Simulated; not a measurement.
# MnAs: parallel and opposed starts

Wanted: the moments of MnAs and the energy of each order that was tried.

Calculated with an electronic-structure code; PBEsol; plane-wave spin-polarised DFT, collinear, PAW, self-consistent single point; PAW set soft_1.

Experimental background.

“Tunable Second-Order Structural Transition in As-Deficient MnAs” (2024, arxiv:2408.07781) quotes from earlier work for MnAs, hexagonal NiAs-type (stoichiometric single crystal from earlier work, 0 K): moment (saturation moment per Mn at 0 K, earlier single crystal) 3.4 ± 0.03 μB [literature value quoted from ref. [15]; 0 K value is necessarily extrapolated].

The database entry behind the starting cell differs from later determinations by our own check (0.1 to 0.3 % short, probably kX units), so it need not match the best structure at ambient conditions.

## 1. Starting point

It takes space group P6_3/mmc (No. 194, hexagonal). The conventional cell has a = 3.710 Å, b = 3.710 Å, c = 5.691 Å, α = 90.00°, β = 90.00°, γ = 120.00°. Mn has 6 As at 2.57 Å and 2 Mn at 2.85 Å nearest. Nearest to As lie 6 Mn at 2.57 Å. Farther neighbours are not listed.

Coordinates:

```cif
data_structure
_symmetry_space_group_name_H-M 'P6_3/mmc'
_symmetry_Int_Tables_number 194
_cell_length_a 3.7100
_cell_length_b 3.7100
_cell_length_c 5.6910
_cell_angle_alpha 90.000
_cell_angle_beta 90.000
_cell_angle_gamma 120.000
_cell_volume 67.84
loop_
_atom_site_label
_atom_site_type_symbol
_atom_site_symmetry_multiplicity
_atom_site_Wyckoff_symbol
_atom_site_fract_x
_atom_site_fract_y
_atom_site_fract_z
_atom_site_occupancy
Mn1 Mn 2 a 0.00000 0.00000 0.00000 1
As1 As 2 c 0.33333 0.66667 0.25000 1
```

## 2. Run 1 (ferro ++)

The density is converged from the given moments; the state reached depends on that start.

All moments start parallel, the simplest order.

File input.yaml:

```yaml
crystal:
  lattice:
    - [3.71, 0.0, 0.0]
    - [-1.855, 3.212954248, 0.0]
    - [0.0, 0.0, 5.691]
  atoms:
    - { symbol: Mn, position: [0.0, 0.0, 0.0], spin: 3.5 }
    - { symbol: Mn, position: [0.0, 0.0, 0.5], spin: 3.5 }
    - { symbol: As, position: [0.3333333333, 0.6666666667, 0.25] }
    - { symbol: As, position: [0.6666666667, 0.3333333333, 0.75] }
magnetization:
  spin_polarized: true
kpoints:
  mp_grid: { grid: [12, 12, 8] }
hamiltonian:
  xc: pbesol
  pseudopotentials: { kind: paw, paw: { folder: soft_1 }, xc_functional: pbe }
scf:
  occupations: { method: fermi_dirac, width: 0.1 }
  lower_state_search: "off"
checkpoint:
  write: ground.run
  compress: false
  write_wavefunctions: false
  write_every: 100000
```

The run is started by

```sh
> dft run input.yaml --threads 4 --pin off --max-ram 8192MiB --backend cpu --events-out ev --progress --plain --runs-dir out
```

Numbers of over 12 decimals in the logs are rounded to 6 here.

What it wrote:

```text
Engine: dft, x86_64-unknown-linux-gnu
Pseudopotentials: kind: paw
Pseudopotential: Mn, paw, valence charge 15, recommended cutoff 420 eV (normal), soft_1/Mn.paw
Pseudopotential: As, paw, valence charge 15, recommended cutoff 420 eV (normal), soft_1/As.paw
Functional definition: PBEsol
  exchange = pbesol_x
  correlation = pbesol_c
Crystal: 4 atoms, lattice volume = 67.837 Å³
Basis set: ecut = 420 eV, 1339 PW (Γ)
Bands: 41, of which v1, the nominal top of the filled ones, is band 30 counted from 1 (29 counted from 0)
Symmetry: 24 space group operations
Space group: P63/mmc (ITA 194), of the structure as read, at distance tolerance 4.1e-5 Å
Magnetic group: BNS 194.263 (UNI 1493), of the structure as read, at distance tolerance 4.1e-5 Å
k-points: 95 of 1152
Non-local potential: Mn, projectors of the file, l = 0: 3, l = 1: 2, l = 2: 3, l = 3: 1
Non-local potential: As, projectors of the file, l = 0: 2, l = 1: 2, l = 2: 3, l = 3: 1
PAW form: soft (Blöchl's): semilocal exchange-correlation on the pseudo side does not see the compensation charge
PAW frozen core: Mn, regenerated for the run's functional, and the local potential with it (the file was generated under x = pbe(κ = 0.804, μ = 0.219515), c = pbe(β = 0.066725))
PAW frozen core: As, regenerated for the run's functional, and the local potential with it (the file was generated under x = pbe(κ = 0.804, μ = 0.219515), c = pbe(β = 0.066725))
PAW one-centre angular grid: Mn, 590 points (default); XC on 64 Gauss nodes
PAW one-centre angular grid: As, 590 points (default); XC on 64 Gauss nodes
Initial density: superposition of atomic densities (chi_scale 0.1, normalization cell)
Starting moments: Σ|m| = 7 μB on 2 of 4 sites
Initial wavefunctions: pseudopotential atomic-orbital guess
Functional: x = pbesol(κ = 0.804, μ = 0.123457), c = pbesol(β = 0.046)
iter 1 solved again at ethr=2.93e-3 eV; its pass at ethr=3.10e-3 eV (dr2=1.76e0 eV) is discarded
SCF iter   1: F=—  HF=-17364.325231 eV  |F-HF|=—  |Δ(HF+E_count)|=         —  Δρ=3.02e-2 (↑2.18e-2 ↓3.02e-2)  dr2=1.76e0  dr2_m=8.88e-2  M=6.065 μB ∫|m|=6.706 μB  β_m=0.30  ethr=2.93e-3  ⟨swp⟩=1.1  Hψ=35569  notcnv=0
Mixer restart at iter 1: flushing history
preconditioner: auto → Kerker (q_TF=auto, 2.673 Å⁻¹)  [metal: Δε(μ)=0.023 eV  Ē_g=8.317 eV  σ=0.100 eV  W_gap=0.06  n_scr=22 (ndim 8)  ℏωp=22.1 eV  f_vac=0.000  D(μ)=2.70/eV (n_scr^D=22)]
spin=Collinear: Kerker preconditioning applied to the charge; magnetization (m = ρ↑ − ρ↓) channel mixes plain (no charge-response kernel on spin).
spin-set hold released at iteration 1 (the charge has settled, or the pull on large starting moments outlasts its swing): the magnetisation degrees of freedom join the quasi-Newton model from the next iteration; the mixer history was flushed
SCF iter   2: F=—  HF=-17364.246597 eV  |F-HF|=—  |Δ(HF+E_count)|=   7.86e-2  Δρ=1.47e-2 (↑1.17e-2 ↓1.47e-2)  dr2=3.64e-1  dr2_m=4.47e-2  M=6.147 μB ∫|m|=6.786 μB  β_m=0.39  ethr=2.93e-3  ⟨swp⟩=2.0  Hψ=9517  notcnv=0
SCF iter   3: F=—  HF=-17364.242036 eV  |F-HF|=—  |Δ(HF+E_count)|=   4.56e-3  Δρ=9.96e-3 (↑7.80e-3 ↓9.96e-3)  dr2=2.35e-1  dr2_m=1.23e-2  M=6.121 μB ∫|m|=6.805 μB  β_m=0.49  ethr=6.07e-4  ⟨swp⟩=2.0  Hψ=10574  notcnv=0  defer=232
SCF iter   4: F=—  HF=-17364.210412 eV  |F-HF|=—  |Δ(HF+E_count)|=   3.16e-2  Δρ=3.31e-3 (↑2.32e-3 ↓3.31e-3)  dr2=2.03e-2  dr2_m=7.72e-4  M=6.146 μB ∫|m|=6.866 μB  β_m=0.74  ethr=3.91e-4  ⟨swp⟩=2.2  Hψ=11154  notcnv=0  defer=234
SCF iter   5: F=—  HF=-17364.210312 eV  |F-HF|=—  |Δ(HF+E_count)|=   1.00e-4  Δρ=1.01e-3 (↑5.76e-4 ↓1.01e-3)  dr2=1.57e-3  dr2_m=1.49e-4  M=6.167 μB ∫|m|=6.885 μB  β_m=0.72  ethr=3.38e-5  ⟨swp⟩=2.0  Hψ=10892  notcnv=0  defer=220
SCF iter   6: F=—  HF=-17364.210149 eV  |F-HF|=—  |Δ(HF+E_count)|=   1.63e-4  Δρ=7.02e-4 (↑7.02e-4 ↓3.30e-4)  dr2=7.12e-4  dr2_m=3.00e-5  M=6.166 μB ∫|m|=6.888 μB  β_m=0.86  ethr=2.61e-6  ⟨swp⟩=2.0  Hψ=11737  notcnv=0  defer=220
SCF iter   7: F=—  HF=-17364.210275 eV  |F-HF|=—  |Δ(HF+E_count)|=   1.26e-4  Δρ=4.79e-4 (↑4.79e-4 ↓2.63e-4)  dr2=3.45e-4  dr2_m=8.44e-6  M=6.169 μB ∫|m|=6.892 μB  β_m=0.84  ethr=1.19e-6  ⟨swp⟩=2.0  Hψ=9472  notcnv=0  defer=220
SCF iter   8: F=—  HF=-17364.210214 eV  |F-HF|=—  |Δ(HF+E_count)|=   6.13e-5  Δρ=4.58e-5 (↑3.37e-5 ↓4.58e-5)  dr2=3.40e-6  dr2_m=1.51e-7  M=6.171 μB ∫|m|=6.894 μB  β_m=0.91  ethr=5.76e-7  ⟨swp⟩=2.6  Hψ=12413  notcnv=0  defer=220
SCF iter   9: F=—  HF=-17364.210220 eV  |F-HF|=—  |Δ(HF+E_count)|=   6.12e-6  Δρ=1.38e-5 (↑1.31e-5 ↓1.38e-5)  dr2=4.92e-7  dr2_m=2.92e-9  M=6.171 μB ∫|m|=6.894 μB  β_m=0.95  ethr=5.67e-9  ⟨swp⟩=2.4  Hψ=11551  notcnv=0  defer=220
iter 10 met the thresholds in force, and the SCF goes on: an eigenvalue changes by 0.71 meV, over its tolerance of 0.50 meV (output.eigenvalues, Limitations)
SCF iter  10: F=-17364.210220 eV  HF=-17364.210220 eV  |F-HF|=3.34e-8  |Δ(HF+E_count)|=   8.65e-8  Δρ=6.23e-6 (↑3.38e-6 ↓6.23e-6)  dr2=6.18e-8  dr2_m=2.43e-9  M=6.171 μB ∫|m|=6.894 μB  β_m=0.98  ethr=1.67e-10  ⟨swp⟩=3.0  Hψ=18525  notcnv=0
SCF iter  11: F=-17364.210220 eV  HF=-17364.210220 eV  |F-HF|=1.11e-9  |Δ(HF+E_count)|=   3.19e-9  Δρ=1.17e-6 (↑9.90e-7 ↓1.17e-6)  dr2=2.06e-9  dr2_m=3.24e-10  M=6.171 μB ∫|m|=6.894 μB  ethr=1.03e-10  ⟨swp⟩=1.0  Hψ=17457  notcnv=0
SCF 1 converged in 11 iterations: F = -17364.210220 eV  dr2 = 2.06e-9
  greatest PAW one-centre occupation: 1.000 electrons in one spin orbital (limit 2), on the Mn atom at site 1 (counted from 0), in its partial waves of l = 1
SCF converged after 11 iterations
an eigenvalue changed by more than its tolerance at an iteration that met the thresholds in force, so the SCF went on 1 time: the last check found none over its tolerance
Magnetization: 6.1712 μB (33.0856 up, 26.9144 down)
Absolute magnetization: 6.8920 μB (∫|ρ↑−ρ↓|, with the PAW one-centre terms)
Spin contamination: 0.2418 ħ² per cell (⟨S²⟩ above its minimum at these occupations)
Per-site moments (μB) at R_I (Å): [(3.094799, 1.060715), (3.094799, 1.060715), (-0.120469, 1.060715), (-0.120469, 1.060715)]
Free energy (F): -17364.210220 eV
Harris-Foulkes:  -17364.210220 eV  (|F-HF|=1.11e-9)
Internal energy: -17364.121074 eV  (E = F + TS)
E sigma→0 (E₀):  -17364.165647 eV
Entropy (-TS):   -0.089146 eV (-22.287 meV/atom)
Fermi energy:    12.725512 eV
--- Per-component energies (eV) ---
  E_band       = -944.658373
  E_kinetic    = 827.468469
  E_local      = -8110.468396  (includes V_loc(G=0)·N_el)
  E_nonlocal   = 143.934686
  E_hartree    = 3775.289594
  E_xc         = -354.644658
  E_vxc        = -423.066562  (∫ρ·V_xc dr)
  E_paw        = -6543.216245  (= ΣΔE_a)
  E_vpaw       = -933.106018  (= ΣTr[D̂ρ^β])
  E_aug_tail   = 0.000178  (compensation charges beyond the density's cutoff)
  E_ewald      = -7104.756863
  E_core_change = 2.272162  (= ΣΔE_core)
  E_smearing   = -0.089146  (= −TS)
  E_closure    = 0.000000  (closes the sum)
  Σ components = -17364.210220   (vs F -17364.210220, Δ=0.00e0)
```

Run time: 6.4 s. Hardware: 4 threads of Intel Xeon Platinum 8488C (Sapphire Rapids), shared host; peak memory 0.64 GiB; 23 s of CPU time.

Site moment by atom:

| atom | site moment (μB) |
| --- | --- |
| Mn1 | 3.09 |
| Mn2 | 3.09 |
| As3 | -0.12 |
| As4 | -0.12 |

The run ends ferromagnetic, with moments up to 3.09 μB.

## 3. Start 2: antiferro +−

Opposed moments come next; the k mesh has the same density, so that energies compare.

Edit input.yaml of step 2 so:

```diff
@@ -7,3 +7,3 @@
     - { symbol: Mn, position: [0.0, 0.0, 0.0], spin: 3.5 }
-    - { symbol: Mn, position: [0.0, 0.0, 0.5], spin: 3.5 }
+    - { symbol: Mn, position: [0.0, 0.0, 0.5], spin: -3.5 }
     - { symbol: As, position: [0.3333333333, 0.6666666667, 0.25] }
```

What it wrote:

```text
[...]
Crystal: 4 atoms, lattice volume = 67.837 Å³
Basis set: ecut = 420 eV, 1339 PW (Γ)
Bands: 41, of which v1, the nominal top of the filled ones, is band 30 counted from 1 (29 counted from 0)
Symmetry: 12 space group operations
[...]
k-points: 131 of 1152
[...]
Starting moments: Σ|m| = 7 μB on 2 of 4 sites
Starting magnetic order: altermagnet, g-wave, bulk spin-momentum locking; spin-degenerate planes through Γ normal to [0 0 1], [1 -1 0], [1 2 0], [2 1 0] of the run's lattice
[...]
SCF iter  14: F=-17364.088619 eV  HF=-17364.088619 eV  |F-HF|=2.35e-8  |Δ(HF+E_count)|=   1.48e-6  Δρ=3.37e-6 (↑3.37e-6 ↓2.48e-6)  dr2=2.54e-8  dr2_m=1.57e-10  M=0.000 μB ∫|m|=6.440 μB  ethr=4.21e-11  ⟨swp⟩=1.0  Hψ=32232  notcnv=0
SCF 1 converged in 14 iterations: F = -17364.088619 eV  dr2 = 2.54e-8
[...]
SCF converged after 14 iterations
[...]
Magnetization: 0.0000 μB (30.0000 up, 30.0000 down)
Absolute magnetization: 6.4428 μB (∫|ρ↑−ρ↓|, with the PAW one-centre terms)
[...]
Per-site moments (μB) at R_I (Å): [(2.944654, 1.060715), (-2.944650, 1.060715), (1.7978441826984847e-7, 1.060715), (1.797844183304001e-7, 1.060715)]
Free energy (F): -17364.088619 eV
[...]
Internal energy: -17363.968511 eV  (E = F + TS)
E sigma→0 (E₀):  -17364.028565 eV
Entropy (-TS):   -0.120109 eV (-30.027 meV/atom)
Fermi energy:    12.572138 eV
[...]
```

Wall time 11 s (4 threads); peak memory 0.76 GiB.

Site moment by atom:

```
atom  site moment (μB)
 Mn1              2.94
 Mn2             -2.94
 As3              0.00
 As4              0.00
```

The run ends antiferromagnetic, with moments up to 2.94 μB, 30.4 meV an atom above the first run in free energy.

## 4. Start 3: antiferro q=(0,1/2,1/2) +−+−

Wavevectors q are in fractions of the reciprocal vectors of the first cell as typed.

The cell is doubled to 8 atoms to hold this order.

input.yaml, the sections that differ from step 3:

```yaml
crystal:
  lattice:
    - [3.71, 0.0, 0.0]
    - [-3.71, 6.425908496, 0.0]
    - [-1.855, 3.212954248, 5.691]
  atoms:
    - { symbol: Mn, position: [0.0, 0.0, 0.0], spin: 3.5 }
    - { symbol: Mn, position: [0.0, 0.5, 0.0], spin: -3.5 }
    - { symbol: Mn, position: [0.0, 0.75, 0.5], spin: 3.5 }
    - { symbol: Mn, position: [0.0, 0.25, 0.5], spin: -3.5 }
    - { symbol: As, position: [0.3333333333, 0.2083333333, 0.25] }
    - { symbol: As, position: [0.3333333333, 0.7083333333, 0.25] }
    - { symbol: As, position: [0.6666666667, 0.7916666666, 0.75] }
    - { symbol: As, position: [0.6666666667, 0.2916666666, 0.75] }
kpoints:
  mp_grid: { grid: [14, 7, 14] }
# magnetization, hamiltonian, scf, checkpoint: as in step 3
```

What it wrote:

```text
[...]
Crystal: 8 atoms, lattice volume = 135.674 Å³
Basis set: ecut = 420 eV, 2663 PW (Γ)
Bands: 81, of which v1, the nominal top of the filled ones, is band 60 counted from 1 (59 counted from 0)
Symmetry: 4 space group operations
[...]
k-points: 228 of 1372 (time reversal used)
[...]
Starting moments: Σ|m| = 14 μB on 4 of 8 sites
[...]
Per-site moments (μB) at R_I (Å): [(3.021546, 1.060715), (-3.021546, 1.060715), (3.021546, 1.060715), (-3.021546, 1.060715), (0.032101, 1.060715), (-0.032101, 1.060715), (-1.997594679205071e-16, 1.060715), (1.7863378434626312e-16, 1.060715)]
Free energy (F): -34728.055822 eV
[...]
Internal energy: -34727.855895 eV  (E = F + TS)
E sigma→0 (E₀):  -34727.955858 eV
Entropy (-TS):   -0.199927 eV (-24.991 meV/atom)
Fermi energy:    12.655980 eV
[...]
[key lines of the parts left out:]
SCF converged after 11 iterations
Magnetization: 0.0000 μB (60.0000 up, 60.0000 down)
```

The job ended after 42 s (4 threads; peak memory 2.6 GiB; 2.7 min of CPU time).

Site moment by atom:

```
atom  site moment (μB)
 Mn1              3.02
 Mn2             -3.02
 Mn3              3.02
 Mn4             -3.02
 As5              0.03
 As6             -0.03
 As7              0.00
 As8              0.00
```

The run ends antiferromagnetic, with moments up to 3.02 μB, 45.6 meV an atom above the first run in free energy.

## 5. Start 4: antiferro q=(0,1/2,0) +−+−

The density is converged from the given moments; the state reached depends on that start.

This order needs a doubled cell of 8 atoms.

This run holds the same structure in another cell (c 6.793 → 5.691 Å, α 56.9 → 90.0°, β 105.8 → 90.0°).

input.yaml, the sections that differ from step 4:

```yaml
crystal:
  lattice:
    - [3.71, 0.0, 0.0]
    - [-3.71, 6.425908496, 0.0]
    - [0.0, 0.0, 5.691]
  atoms:
    - { symbol: Mn, position: [0.0, 0.0, 0.0], spin: 3.5 }
    - { symbol: Mn, position: [0.0, 0.5, 0.0], spin: -3.5 }
    - { symbol: Mn, position: [0.0, 0.0, 0.5], spin: 3.5 }
    - { symbol: Mn, position: [0.0, 0.5, 0.5], spin: -3.5 }
    - { symbol: As, position: [0.3333333333, 0.3333333334, 0.25] }
    - { symbol: As, position: [0.3333333333, 0.8333333333, 0.25] }
    - { symbol: As, position: [0.6666666667, 0.1666666666, 0.75] }
    - { symbol: As, position: [0.6666666667, 0.6666666666, 0.75] }
kpoints:
  mp_grid: { grid: [12, 6, 8] }
# magnetization, hamiltonian, scf, checkpoint: as in step 4
```

What it wrote:

```text
[...]
Crystal: 8 atoms, lattice volume = 135.674 Å³
Basis set: ecut = 420 eV, 2675 PW (Γ)
Bands: 81, of which v1, the nominal top of the filled ones, is band 60 counted from 1 (59 counted from 0)
Symmetry: 8 space group operations
[...]
k-points: 125 of 576
[...]
Starting moments: Σ|m| = 14 μB on 4 of 8 sites
[...]
Per-site moments (μB) at R_I (Å): [(2.954299, 1.060715), (-2.954300, 1.060715), (2.954299, 1.060715), (-2.954300, 1.060715), (0.021337, 1.060715), (-0.021337, 1.060715), (-0.021337, 1.060715), (0.021337, 1.060715)]
Free energy (F): -34728.154166 eV
[...]
Internal energy: -34727.960588 eV  (E = F + TS)
E sigma→0 (E₀):  -34728.057377 eV
Entropy (-TS):   -0.193579 eV (-24.197 meV/atom)
Fermi energy:    12.607967 eV
[...]
[key lines of the parts left out:]
SCF converged after 11 iterations
Magnetization: -0.0000 μB (60.0000 up, 60.0000 down)
```

The job ended after 33 s (4 threads; peak memory 1.8 GiB).

The run ends antiferromagnetic, with moments up to 2.95 μB, 33.3 meV an atom above the first run in free energy.

## 6. Run 5 (antiferro q=(0,1/2,0) +−−+)

The cell is doubled to 8 atoms to hold this order.

Edit input.yaml of step 5 so:

```diff
@@ -8,4 +8,4 @@
     - { symbol: Mn, position: [0.0, 0.5, 0.0], spin: -3.5 }
-    - { symbol: Mn, position: [0.0, 0.0, 0.5], spin: 3.5 }
-    - { symbol: Mn, position: [0.0, 0.5, 0.5], spin: -3.5 }
+    - { symbol: Mn, position: [0.0, 0.0, 0.5], spin: -3.5 }
+    - { symbol: Mn, position: [0.0, 0.5, 0.5], spin: 3.5 }
     - { symbol: As, position: [0.3333333333, 0.3333333334, 0.25] }
```

What it wrote:

```text
[...]
Crystal: 8 atoms, lattice volume = 135.674 Å³
Basis set: ecut = 420 eV, 2675 PW (Γ)
Bands: 81, of which v1, the nominal top of the filled ones, is band 60 counted from 1 (59 counted from 0)
Symmetry: 8 space group operations
[...]
k-points: 125 of 576
[...]
Starting moments: Σ|m| = 14 μB on 4 of 8 sites
[...]
Free energy (F): -34728.030586 eV
[...]
Internal energy: -34727.825277 eV  (E = F + TS)
E sigma→0 (E₀):  -34727.927931 eV
Entropy (-TS):   -0.205310 eV (-25.664 meV/atom)
Fermi energy:    12.690134 eV
[...]
[key lines of the parts left out:]
SCF converged after 10 iterations
Magnetization: 0.0000 μB (60.0000 up, 60.0000 down)
```

It took 15 s on 4 threads; peak memory 1.7 GiB.

The run ends antiferromagnetic, with moments up to 3.06 μB, 48.7 meV an atom above the first run in free energy.

## 7. Ranking

Lowest of the starts tried; no proof of the ground state. Ranking, by row:

```
                 typed order        final state  order kept  energy over the lowest (meV an atom)  energy (meV a magnetic atom)  largest moment (μB)  net moment (μB a cell)  atoms
                    ferro ++      ferromagnetic         yes                                     0                             0                3.095                   6.171      4
                antiferro +-  antiferromagnetic         yes                                  30.4                          60.8                2.945                       0      4
  antiferro q=(0,1/2,0) +-+-  antiferromagnetic         yes                                 33.28                         66.57                2.954                       0      8
antiferro q=(0,1/2,1/2) +-+-  antiferromagnetic         yes                                 45.58                         91.16                3.022                       0      8
  antiferro q=(0,1/2,0) +--+  antiferromagnetic         yes                                 48.73                         97.46                3.065                       0      8
```

## 8. Against a Heisenberg model

Couplings from a run on the lowest state (constrained moments), the nearest shells, then any above a tenth of the largest J:

| pair | distance (Å) | mean J (meV) | range within the shell (meV) |
| --- | --- | --- | --- |
| Mn–Mn | 2.85 | 28.4 | 0 |
| Mn–Mn | 3.71 | 6.60 | 0 |
| Mn–Mn | 4.68 | -1.63 | 0 |
| Mn–Mn | 5.69 | -4.60 | 0 |
| Mn–Mn | 6.43 | -0.868 | 0 |
| Mn–Mn | 6.79 | -0.707 | 0 |
| Mn–Mn | 7.03 | 1.38 | 0 |
| Mn–Mn | 7.42 | 0.748 | 0 |

With E = −Σ J e·e over ordered pairs, summed pair by pair out to 11.35 Å, the orders cost (meV a magnetic atom):

| typed order | self-consistent | from the couplings |
| --- | --- | --- |
| ferro ++ | 0.0 | 0.0 |
| antiferro +- | 60.8 | 99.6 |
| antiferro q=(0,1/2,0) +-+- | 66.6 | 54.9 |
| antiferro q=(0,1/2,1/2) +-+- | 91.2 | 87.2 |
| antiferro q=(0,1/2,0) +--+ | 97.5 | 151.7 |

## 9. What came out

| Quantity | Value |
| --- | --- |
| lowest state found | ferromagnetic (typed ferro ++) |
| largest site moment in that state | 3.09 μB |
| net moment a cell in that state | 6.17 μB |
| next state | antiferromagnetic, 60.8 meV a magnetic atom higher |

What this shows: Of the runs that finished, the ferromagnetic state from the start «ferro ++» lies lowest, with moments up to 3.09 μB, 61 meV a magnetic atom below the next, an antiferromagnetic state. The moments on Mn change by no more than 5 % between the orders, so they keep their size. The couplings rank the orders otherwise than the self-consistent runs; why was not tested.

**Limits.** The k meshes of the cells are not all equivalent, which blurs small differences. Only free energies at a smearing of 0.1 eV are compared; with states at the Fermi level the differences shift at zero width. Only 5 distinct end states were reached, which is no proof of the ground state: further patterns and wavevectors are not in the ranking. Computed site moments are spin alone, and a bulk measurement is set against the net moment of the parallel state; measured ones hold the orbital part as well. The cell is a database entry; whether it is the phase that this substance takes at low temperature was not checked, so the results belong to this structure alone. The program's own search for lower states was off in the run that this rests on.

Comparison with the measured values:

| quantity | measured | PBEsol |
| --- | --- | --- |
| moment (net of the parallel state, a Mn) (μB) | 3.4 | 3.09 (-9.2 %) |

Measured values from arxiv:2408.07781 (2024).

How well it matches: The moment is off by -9.2 %. No cell relaxation is part of this session.

[Logs and program files are shortened in this print: banners, set-up blocks, solver, clock and traceback lines can be left out without a mark of their own.]

[Logs are printed without paths, hosts, clocks, repeated set-up lines and the standing remarks that a program may print on its own settings, such as how far it seeks lower states.]

[Hosts, paths, dates, database ids (printed as entryN), source tags and the programs' standing remarks are cut or masked in the printed files.]

[Where a cell is said to come from a database of computed structures, the database is the Materials Project.]
